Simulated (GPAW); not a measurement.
Computed results, one entry a study.

### Dielectric function and optical constants of MgO (Periclase)

It takes space group Fm-3m (No. 225, cubic). Conventional cell: a = 4.217 Å, b = 4.217 Å, c = 4.217 Å, α = 90.00°, β = 90.00°, γ = 90.00°. Nearest to Mg lie 6 O at 2.11 Å. Nearest to O lie 6 Mg at 2.11 Å. Farther neighbours and most contacts between anions are not listed.

* method: DFT, PBE, plane-wave PAW (GPAW data sets), scalar-relativistic, RPA, optical limit (and 2 further levels or steps)
* program: GPAW 26.7.0
* settings of one run: response mesh 14×14×14, line width 0.2 eV, local field cutoff 60 eV, cutoff 500 eV, RPA kernel
* cost: 3 runs, 23 s in all on 1 thread of Arm Neoverse V2, shared host (the runs of this entry)
* notes: The database entry behind the starting cell differs from later determinations by our own check (about 0.1 % long). In this version of GPAW the matrix elements of the optical limit are incomplete, which can lower ε − 1 by up to a tenth where first-row anions or d states rule, and shift it by more in d metals. Excitons and phonon-assisted transitions are missing; PBE gaps are as a rule too small, which pulls the onset down and ε∞ up. Distinct maxima of Im ε, read by a parabola through the highest points, lie at 8.91 eV (3.3), 10.17 eV (3.0), 11.04 eV (4.3) and 18.12 eV (2.5).
* electronic dielectric constant ε∞, mean over x, y and z (by symmetry where fewer were run) (RPA): 3.04
* main peak of Im epsilon, first axis: 11.0 eV

At this level (PBE, RPA) MgO has ε∞ = 3.04 and n = 1.75 at 1550 nm, and Im ε peaks at 11.0 eV. On the mesh the gap is 4.74 eV and the least direct gap 4.74 eV.

**Optical response of TlCl**

It takes space group Pm-3m (No. 221, cubic). The conventional cell has a = 3.834 Å, b = 3.834 Å, c = 3.834 Å, α = 90.00°, β = 90.00°, γ = 90.00°. Tl has 8 Cl at 3.32 Å nearest. Nearest to Cl lie 8 Tl at 3.32 Å. Farther neighbours and most contacts between anions are not listed.

```
Tl Cl
1.0
     3.83400    0.00000    0.00000
     0.00000    3.83400    0.00000
     0.00000    0.00000    3.83400
Tl Cl
1 1
Cartesian
  0.0000 0.0000 0.0000
  1.9170 1.9170 1.9170
```

| Quantity | Value |
| --- | --- |
| method | DFT, PBE, plane-wave PAW (GPAW data sets), scalar-relativistic, RPA, optical limit (and 2 further levels or steps) |
| program | GPAW 26.7.0 |
| settings of one run | response mesh 9×9×9, line width 0.1 eV, local field cutoff 60 eV, cutoff 500 eV, RPA kernel |
| cost | 3 runs, 46 s in all on 1 thread of Arm Neoverse V2, shared host (the runs of this entry) |
| notes | The database entry behind the starting cell differs from later determinations by our own check (0.1 to 0.3 % short, probably kX units). Excitons and phonon-assisted transitions are missing; PBE gaps are as a rule too small, which pulls the onset down and ε∞ up, while the missing spin-orbit coupling works the other way with such heavy atoms. Distinct maxima of Im ε, read by a parabola through the highest points, lie at 4.40 eV (5.7), 5.04 eV (10), 5.35 eV (11) and 5.93 eV (6.3). |
| electronic dielectric constant ε∞, mean over x, y and z (by symmetry where fewer were run) (RPA) | 4.97 |
| main peak of Im epsilon, first axis | 5.35 eV |
| centre of weight of the strongest loss peak in the window, first axis | 18.0 eV |

At this level (PBE, RPA) TlCl has ε∞ = 4.97 and n = 2.25 at 1550 nm, and Im ε peaks at 5.4 eV. On the mesh the gap is 2.32 eV and the least direct gap 2.32 eV.

[Machine, clock and banner lines and Python warnings are left out of the logs.]

[Logs are printed without paths, hosts, clocks, repeated set-up lines and the standing remarks that a program may print on its own settings, such as how far it seeks lower states.]

[Hosts, paths, dates, database ids (printed as entryN), source tags and the programs' standing remarks are cut or masked in the printed files.]
